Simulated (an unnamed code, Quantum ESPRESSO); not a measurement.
**AlN (Fm-3m): from the cell to the phonon bands**

Aim: the phonon dispersion of AlN (Fm-3m), checked by a second program.

Calculated with Quantum ESPRESSO 7.5; DFT LDA, scalar-relativistic, plane waves, GBRV ultrasoft pseudopotentials.

This is a report of a sequence of runs, with most program output left out.

**1. The starting structure**

Symmetry: Fm-3m, No. 225, cubic system. Conventional cell: a = 4.069 Å, b = 4.069 Å, c = 4.069 Å, α = 90.00°, β = 90.00°, γ = 90.00°. Nearest to Al lie 6 N at 2.03 Å. Nearest to N lie 6 Al at 2.03 Å. Farther neighbours and most contacts between anions are not listed.

**2. A probe with smearing**

A cheap run with smearing and empty bands tells whether the crystal has a gap, which decides between fixed occupations and smearing later on.

probe.in reads:

```
&CONTROL
  calculation = 'scf'
  prefix      = 'x'
  outdir      = './tmp'
  pseudo_dir  = './pseudo'
  tprnfor     = .true.
  tstress     = .true.
  verbosity   = 'high'
/
&SYSTEM
  ibrav       = 2
  celldm(1)   = 7.68936363
  nat         = 2
  ntyp        = 2
  ecutwfc     = 45.0
  ecutrho     = 270.0
  occupations = 'smearing'
  smearing    = 'gaussian'
  degauss     = 0.01
/
&ELECTRONS
  conv_thr         = 1.0d-07
  mixing_beta      = 0.7
  electron_maxstep = 100
/
ATOMIC_SPECIES
 Al     26.9815  Al.upf
 N      14.0070  N.upf
ATOMIC_POSITIONS crystal
 Al     0.500000000   0.500000000   0.500000000
 N      0.000000000   0.000000000   0.000000000
K_POINTS automatic
 8 8 8 0 0 0
```

The run is started by

```bash
$ OMP_NUM_THREADS=1 mpirun -n 2 pw.x -nk 2 -in probe.in > probe.out
```

It took 1.5 s on 2 MPI ranks of Arm Neoverse V2, shared host.

Read from the output:

```
volume per atom   : 8.421 Å³
pressure          : -9.805 GPa
gap on the k-mesh : 4.209 eV
```

A gap of 4.2 eV opens on this mesh, so the crystal is taken as an insulator; the start stands at -9.8 GPa.

**3. Relaxing the cell and atoms**

Frequencies change by per cents with a per cent of volume, so the structure is first brought to rest at this level of theory.

relax.in reads:

```
&CONTROL
  calculation   = 'vc-relax'
  prefix        = 'x'
  outdir        = './tmp'
  pseudo_dir    = './pseudo'
  tprnfor       = .true.
  tstress       = .true.
  forc_conv_thr = 2.0d-05
  etot_conv_thr = 1.0d-07
  nstep         = 40
/
&SYSTEM
  ibrav       = 2
  celldm(1)   = 7.68936363
  nat         = 2
  ntyp        = 2
  ecutwfc     = 45.0
  ecutrho     = 270.0
  occupations = 'fixed'
  nbnd        = 6
/
&ELECTRONS
  conv_thr         = 1.0d-11
  mixing_beta      = 0.7
  electron_maxstep = 100
/
&IONS
/
&CELL
  press_conv_thr = 0.1
/
ATOMIC_SPECIES
 Al     26.9815  Al.upf
 N      14.0070  N.upf
ATOMIC_POSITIONS crystal
 Al     0.500000000   0.500000000   0.500000000
 N      0.000000000   0.000000000   0.000000000
K_POINTS automatic
 8 8 8 0 0 0
```

The run is started by

```bash
$ OMP_NUM_THREADS=1 mpirun -n 2 pw.x -nk 2 -in relax.in > relax.out
```

The job ended after 5.7 s (2 MPI ranks).

Relaxation path:

```
step  energy less that of the first step (eV)  largest force (eV/Å)  pressure (GPa)  volume (Å³)
   1                                   0.0000                0.0000           -9.74        16.84
   2                                  -0.0177                0.0000            3.35        16.02
   3                                  -0.0198                0.0000           -0.19        16.22
   4                                  -0.0198                0.0000            0.00        16.21
   5                                  -0.0198                0.0000            0.00        16.21
   6                                  -0.0195                0.0000            0.03        16.21
```

```
conventional cell, symmetrised  before  after  change
                         a (Å)   4.069  4.018  -1.3 %
                         b (Å)   4.069  4.018  -1.3 %
                         c (Å)   4.069  4.018  -1.3 %
              volume (Å³/atom)    8.42   8.11  -3.7 %
```

The relaxed structure:

```
Al N
1.0
    -2.00878    0.00000    2.00878
     0.00000    2.00878    2.00878
    -2.00878    2.00878    0.00000
Al N
1 1
Direct
  0.50000 0.50000 0.50000
  0.00000 0.00000 0.00000
```

The last row of the table of steps is pw.x's closing run on a basis chosen anew for the final cell, so its energy can jump.

This step gave:

| Property | Result |
| --- | --- |
| volume per atom | 8.106 Å³ |
| pressure | 0.033 GPa |
| gap on the k-mesh | 4.569 eV |

The volume changes by -3.7 % from the cell with which this run began.

**4. Ground state**

Perturbation theory inherits every error of the wavefunctions, so the threshold is set near the limit of the arithmetic. With a gap, occupations are fixed, which also allows the response to an electric field.

scf.in reads:

```
&CONTROL
  calculation = 'scf'
  prefix      = 'x'
  outdir      = './tmp'
  pseudo_dir  = './pseudo'
  tprnfor     = .true.
  tstress     = .true.
/
&SYSTEM
  ibrav       = 2
  celldm(1)   = 7.59208784
  nat         = 2
  ntyp        = 2
  ecutwfc     = 45.0
  ecutrho     = 270.0
  occupations = 'fixed'
  nbnd        = 6
/
&ELECTRONS
  conv_thr         = 1.0d-12
  mixing_beta      = 0.7
  electron_maxstep = 100
/
ATOMIC_SPECIES
 Al     26.9815  Al.upf
 N      14.0070  N.upf
ATOMIC_POSITIONS crystal
 Al     0.500000000   0.500000000   0.500000000
 N      0.000000000   0.000000000   0.000000000
K_POINTS automatic
 8 8 8 0 0 0
```

The run is started by

```bash
$ OMP_NUM_THREADS=1 mpirun -n 2 pw.x -nk 2 -in scf.in > scf.out
```

Wall time 1.7 s (2 MPI ranks); 3.3 s of CPU time.

The cell stands at 0.033 GPa, close enough for phonons.

**5. Phonons on a q mesh**

Linear response treats each wavevector in the unit cell, with no supercell; the 4×4×4 mesh fixes the range of the force constants to be had.

ph.in reads:

```
phonons
&INPUTPH
  prefix = 'x'
  outdir = './tmp'
  fildyn = 'x.dyn'
  tr2_ph = 1.0d-18
  epsil  = .true.
  ldisp  = .true.
  nq1    = 4
  nq2    = 4
  nq3    = 4
/
```

The run is started by

```bash
$ OMP_NUM_THREADS=1 mpirun -n 2 ph.x -nk 2 -in ph.in > ph.out
```

Run time: 4.1 min. Hardware: 2 MPI ranks; 8.2 min of CPU time.

Read from the output:

```yaml
miss_of_the_charge_sum_rule: 0.01288 e
largest_acoustic_frequency_at_the_zone_centre_before_the_sum_rule: -6.42 cm⁻¹
highest_optical_zone_centre_mode_no_lo_to_term: 476.5 cm⁻¹
lowest_optical_zone_centre_mode: 476.5 cm⁻¹
mean_high_frequency_dielectric_constant: 5.109
largest_born_charge_in_size_third_of_the_trace: 2.973 e
lowest_mode_on_the_q_mesh_acoustic_ones_at_the_zone_centre_apart: 219.5 cm⁻¹
```

Frequencies (cm⁻¹) at each irreducible wavevector; negative means imaginary. Frequencies by wavevector:

```
  q (fractions)  star  mode 1  mode 2  mode 3  mode 4  mode 5  mode 6
          0 0 0     1   -6.42   -6.42   -6.42   476.5   476.5   476.5
       0 0 0.25     8   219.5   219.5   433.7     475     475   858.5
       0 0 -0.5     4     310     310   458.4   458.4   685.8   761.7
    0 0.25 0.25     6   272.3   272.3   390.3   532.9   532.9   788.2
    0 0.25 -0.5    24   321.6   371.3   518.9   530.9   608.7   736.6
   0 0.25 -0.25    12   293.6   377.4     479   510.5   614.2   764.1
    0 -0.5 -0.5     3   332.5   332.5   475.7   579.4   579.4   728.8
0.25 -0.5 -0.25     6   396.7   424.9   424.9   607.3   671.1   671.1
```

Optical modes; normalised displacements of the dynamical-matrix file. The modes at Γ (shares of kinetic energy by element, %):

```
mode  frequency (cm⁻¹)  symmetry  Al %  N %
   1             476.5       T1u    34   66
   2             476.5       T1u    34   66
   3             476.5       T1u    34   66
```

Displacements in mode 2 (476.5 cm⁻¹), the largest set to 1:
```
Al1 -0.52  0.17 -0.22
N2   1.00 -0.33  0.43
```

Born charge (rows field, columns displacement), before the sum rule (e), principal values of the symmetric part by kind of site:

```
atom  atoms with these values    low  middle   high   mean
 Al1                        1   2.96    2.96   2.96   2.96
  N2                        1  -2.97   -2.97  -2.97  -2.97
```

In full for Al1:

```
2.96 0.00 0.00
0.00 2.96 0.00
0.00 0.00 2.96
```

High-frequency dielectric tensor:

```
5.11 0.00 0.00
0.00 5.11 0.00
0.00 0.00 5.11
```

The acoustic modes at Γ come out as far as 6.4 cm⁻¹ from zero, where they should vanish, a small numerical error; the Born charges miss their sum rule by 0.013 e, which is good.

**6. Force constants in real space**

The dynamical matrices of the mesh are Fourier-transformed to force constants in real space, after the long-range dipole part is taken out.

q2r.in reads:

```
&INPUT
  fildyn = 'x.dyn'
  zasr   = 'simple'
  flfrc  = 'x.fc'
/
```

The run is started by

```bash
$ q2r.x < q2r.in > q2r.out
```

The job ended after 0.48 s (1 thread).

**7. Dispersion**

From the force constants any wavevector is cheap; points of the mesh come back as solved, but for the sum rule and, in polar crystals, the LO-TO term at Γ; the rest is interpolation.

matdyn.in reads:

```
&INPUT
  asr              = 'simple'
  flfrc            = 'x.fc'
  flfrq            = 'x.freq'
  flvec            = 'x.modes'
  q_in_band_form   = .true.
  q_in_cryst_coord = .true.
/
8
  0.0000000   0.0000000   0.0000000  12  ! GAMMA
  0.0000000   0.5000000   0.5000000  12  ! X
  0.0000000   0.6250000   0.3750000   1  ! U
 -0.3750000   0.3750000   0.0000000  12  ! K
  0.0000000   0.0000000   0.0000000  12  ! GAMMA
  0.0000000   0.5000000   0.0000000  12  ! L
 -0.2500000   0.5000000   0.2500000  12  ! W
  0.0000000   0.5000000   0.5000000   1  ! X
```

The run is started by

```bash
$ matdyn.x -in matdyn.in > matdyn.out
```

The job ended after 0.48 s (1 thread).

This step gave:

| Quantity | Value |
| --- | --- |
| lowest frequency on the path | 0 cm⁻¹ |

Matdyn.x, sum rule simple. The phonon branches at the labelled points (cm⁻¹):

```
    point  branch 1  branch 2  branch 3  branch 4  branch 5  branch 6
        Γ         0         0         0       476       476       891
  halfway       272       272       390       533       533       788
        X       332       332       476       580       580       729
  halfway       335       370       469       569       609       724
        U       338       447       449       542       668       705
jump to K       338       447       449       542       668       705
  halfway       237       325       449       466       556       814
        Γ         0         0         0       476       476       891
  halfway       220       220       434       475       475       858
        L       310       310       458       458       686       762
  halfway       331       370       514       550       617       737
        W       397       425       425       607       671       671
  halfway       367       369       463       593       607       717
        X       332       332       476       580       580       729
```

All branches are real along the path.

**8. Density of states**

Sums over the zone need many more wavevectors than were solved, so the interpolation is sampled on a dense mesh.

matdyn.in reads:

```
&INPUT
  asr    = 'simple'
  flfrc  = 'x.fc'
  dos    = .true.
  fldos  = 'x.dos'
  nk1    = 19
  nk2    = 19
  nk3    = 19
  deltaE = 1.0
/
```

The run is started by

```bash
$ matdyn.x -in matdyn.in > matdyn.out
```

Run time: 11 s. Hardware: 1 thread.

This step gave:

| Property | Result |
| --- | --- |
| share of modes beyond 3i cm⁻¹ on the dense interpolated mesh | 0 |
| zero-point energy per atom | 92.61 meV |
| heat capacity at 300 K | 15.85 J/(mol atoms K) |
| vibrational entropy at 300 K | 10.14 J/(mol atoms K) |

The phonon density of states has structure finer than the step of the table below, so its rows give means over 25 cm⁻¹, whole bins alone (the curve runs from 0 to 890 cm⁻¹). Peaks (cm⁻¹: height): total 335.0: 0.0219, 475.0: 0.0289, 540.0: 0.0196, 725.0: 0.0129; Al 335.0: 0.0209, 475.0: 0.015; N 475.0: 0.0139, 540.0: 0.0136, 620.0: 0.00782, 725.0: 0.0127.

Tetrahedra. Phonon density of states against wavenumber; means over each step; values in 1/cm⁻¹/cell:

```
wavenumber (cm⁻¹)    total       Al        N
               25   6.5e-6   4.0e-6   5.0e-7
               50   3.7e-5   2.7e-5   1.2e-5
               75   1.4e-4   9.6e-5   4.6e-5
              100   2.9e-4   2.0e-4   9.3e-5
              125   5.1e-4   3.5e-4   1.6e-4
              150   8.0e-4   5.6e-4   2.4e-4
              175  0.00123   8.9e-4   3.4e-4
              200  0.00185  0.00140   4.5e-4
              225  0.00277  0.00218   5.9e-4
              250  0.00422  0.00349   7.3e-4
              275  0.00673  0.00587   8.7e-4
              300   0.0125   0.0115   9.3e-4
              325   0.0195   0.0186   9.0e-4
              350   0.0146   0.0139   6.5e-4
              375  0.00939  0.00898   4.1e-4
              400  0.00708  0.00671   3.6e-4
              425  0.00410  0.00369   4.1e-4
              450  0.00458  0.00354  0.00103
              475   0.0227   0.0112   0.0115
              500   0.0209  0.00810   0.0128
              525   0.0162  0.00509   0.0111
              550   0.0143  0.00301   0.0113
              575   0.0109  0.00122  0.00964
              600  0.00802  0.00146  0.00657
              625  0.00892  0.00204  0.00688
              650  0.00615   9.1e-4  0.00525
              675  0.00188   2.3e-4  0.00165
              700  0.00410   2.5e-5  0.00408
              725   0.0108   2.1e-4   0.0106
              750  0.00871   6.2e-4  0.00809
              775  0.00589   9.3e-4  0.00496
              800  0.00396   9.5e-4  0.00301
              825  0.00298   8.6e-4  0.00212
              850  0.00217   7.0e-4  0.00148
              875  0.00118   4.0e-4   7.8e-4
```

Harmonic thermodynamic functions per atom, summed over the density of states scaled to three modes an atom; melting is ignored. Thermodynamic functions:

```
T (K)  F_vib (meV/atom)  S (J/mol-atom/K)  C_V (J/mol-atom/K)
    0             92.61                 0                   0
   50              92.6             0.051               0.206
  100             92.44             0.728               2.447
  200             89.79             4.823               10.26
  300             82.04             10.14               15.85
  400             68.88             15.18               19.03
  500             50.79             19.64               20.87
  600             28.35             23.55               21.99
  700              2.13                27               22.71
  800            -27.47             30.07               23.21
  900            -60.09             32.82               23.55
 1000            -95.43             35.32               23.81
```

At 300 K the heat capacity has reached 64 % of the Dulong-Petit value.

**9. Modes with the sum rule**

A rigid shift of the crystal must cost nothing, but grids and finite bases break this; the acoustic sum rule is imposed before the matrix is diagonalised again. With Born charges the intensities follow, and the static dielectric tensor.

dynmat.in reads:

```
&INPUT
  fildyn = 'x.dyn1'
  asr    = 'simple'
  lperm  = .true.
/
```

The run is started by

```bash
$ dynmat.x -in dynmat.in > dynmat.out
```

Wall time 0.47 s (1 thread).

Numbers from this step:

- mean static dielectric constant: 17.87

Zone-centre frequencies as printed; negative means imaginary. Modes:

```
mode  frequency (cm⁻¹)
   1                 0
   2                 0
   3                 0
   4             476.5
   5             476.5
   6             476.5
```

Degenerate modes summed, no LO-TO term. Lines of the infrared spectrum (strongest = 100):

```
position (cm⁻¹)  lines merged  label  IR intensity, relative
            477             3    T1u                     100
```

Static dielectric tensor (ions relaxed, fixed cell):

```
17.87  0.00  0.00
 0.00 17.87  0.00
 0.00  0.00 17.87
```

The rule moves no optical mode by more than 0.1 cm⁻¹.

**10. Sum rules set otherwise (asr crystal)**

The rule can be imposed in more than one way; the choices should agree where the raw error is small.

dynmat.in reads:

```
&INPUT
  fildyn = 'x.dyn1'
  asr    = 'crystal'
  lperm  = .true.
/
```

The run is started by

```bash
$ dynmat.x -in dynmat.in > dynmat.out
```

Run time: 0.47 s. Hardware: 1 thread.

Zone-centre frequencies as printed; negative means imaginary. Modes:

```
mode  frequency (cm⁻¹)
   1                 0
   2                 0
   3                 0
   4             476.5
   5             476.5
   6             476.5
```

Against the first rule no mode moves by more than 0.1 cm⁻¹.

**11. Sum rules set otherwise: a sum rule for molecules or wires on a crystal**

This rule also removes rotations, which suits molecules and not a crystal; it is tried to see the harm.

dynmat.in reads:

```
&INPUT
  fildyn = 'x.dyn1'
  asr    = 'zero-dim'
  lperm  = .true.
/
```

The run is started by

```bash
$ dynmat.x -in dynmat.in > dynmat.out
```

The job ended after 0.47 s (1 thread).

The run ended normally, but on settings that are not sound.

The fault: a sum rule for molecules or wires on a crystal; 2 optical modes are projected out to zero frequency, as if they were rotations, and the static dielectric tensor is spoilt.

For a crystal the rule has to be 'simple' or 'crystal'.

Zone-centre frequencies as printed; negative means imaginary. Modes:

```
mode  frequency (cm⁻¹)
   1                 0
   2                 0
   3                 0
   4                 0
   5                 0
   6             476.5
```

**12. Modes along a direction of q (1 0 0)**

A longitudinal polar mode sets up a macroscopic field that stiffens it; the term hangs on the direction from which q goes to zero.

dynmat.in reads:

```
&INPUT
  fildyn = 'x.dyn1'
  asr    = 'simple'
  q(1)   = 1.0
  q(2)   = 0.0
  q(3)   = 0.0
/
```

The run is started by

```bash
$ dynmat.x -in dynmat.in > dynmat.out
```

It took 0.47 s on 1 thread.

Numbers from this step:

| Item | Value |
| --- | --- |
| highest mode moved by the LO-TO term | 891.1 cm⁻¹ |

Zone-centre frequencies as printed; negative means imaginary. Modes:

```
mode  frequency (cm⁻¹)
   1                 0
   2                 0
   3                 0
   4             476.5
   5             476.5
   6             891.1
```

The field moves one mode, from 476 to 891 cm⁻¹; the others stay.

**13. The dispersion under another sum rule (asr no)**

The sum rule corrects the force constants themselves, so it can shift branches at any wavevector, low ones most.

matdyn.in reads:

```
&INPUT
  asr              = 'no'
  flfrc            = 'x.fc'
  flfrq            = 'x.freq'
  flvec            = 'x.modes'
  q_in_band_form   = .true.
  q_in_cryst_coord = .true.
/
8
  0.0000000   0.0000000   0.0000000   8  ! GAMMA
  0.0000000   0.5000000   0.5000000   8  ! X
  0.0000000   0.6250000   0.3750000   1  ! U
 -0.3750000   0.3750000   0.0000000   8  ! K
  0.0000000   0.0000000   0.0000000   8  ! GAMMA
  0.0000000   0.5000000   0.0000000   8  ! L
 -0.2500000   0.5000000   0.2500000   8  ! W
  0.0000000   0.5000000   0.5000000   1  ! X
```

The run is started by

```bash
$ matdyn.x -in matdyn.in > matdyn.out
```

It took 0.48 s on 1 thread.

Numbers from this step:

- lowest frequency on the path: -6.416 cm⁻¹

(Continued in part 2 of 2.)

[Host names and launcher messages were left out of these logs when they were recorded.]

[Logs are printed without paths, hosts, clocks, repeated set-up lines and the standing remarks that a program may print on its own settings, such as how far it seeks lower states.]

[Hosts, paths, dates, database ids (printed as entryN), source tags and the programs' standing remarks are cut or masked in the printed files.]
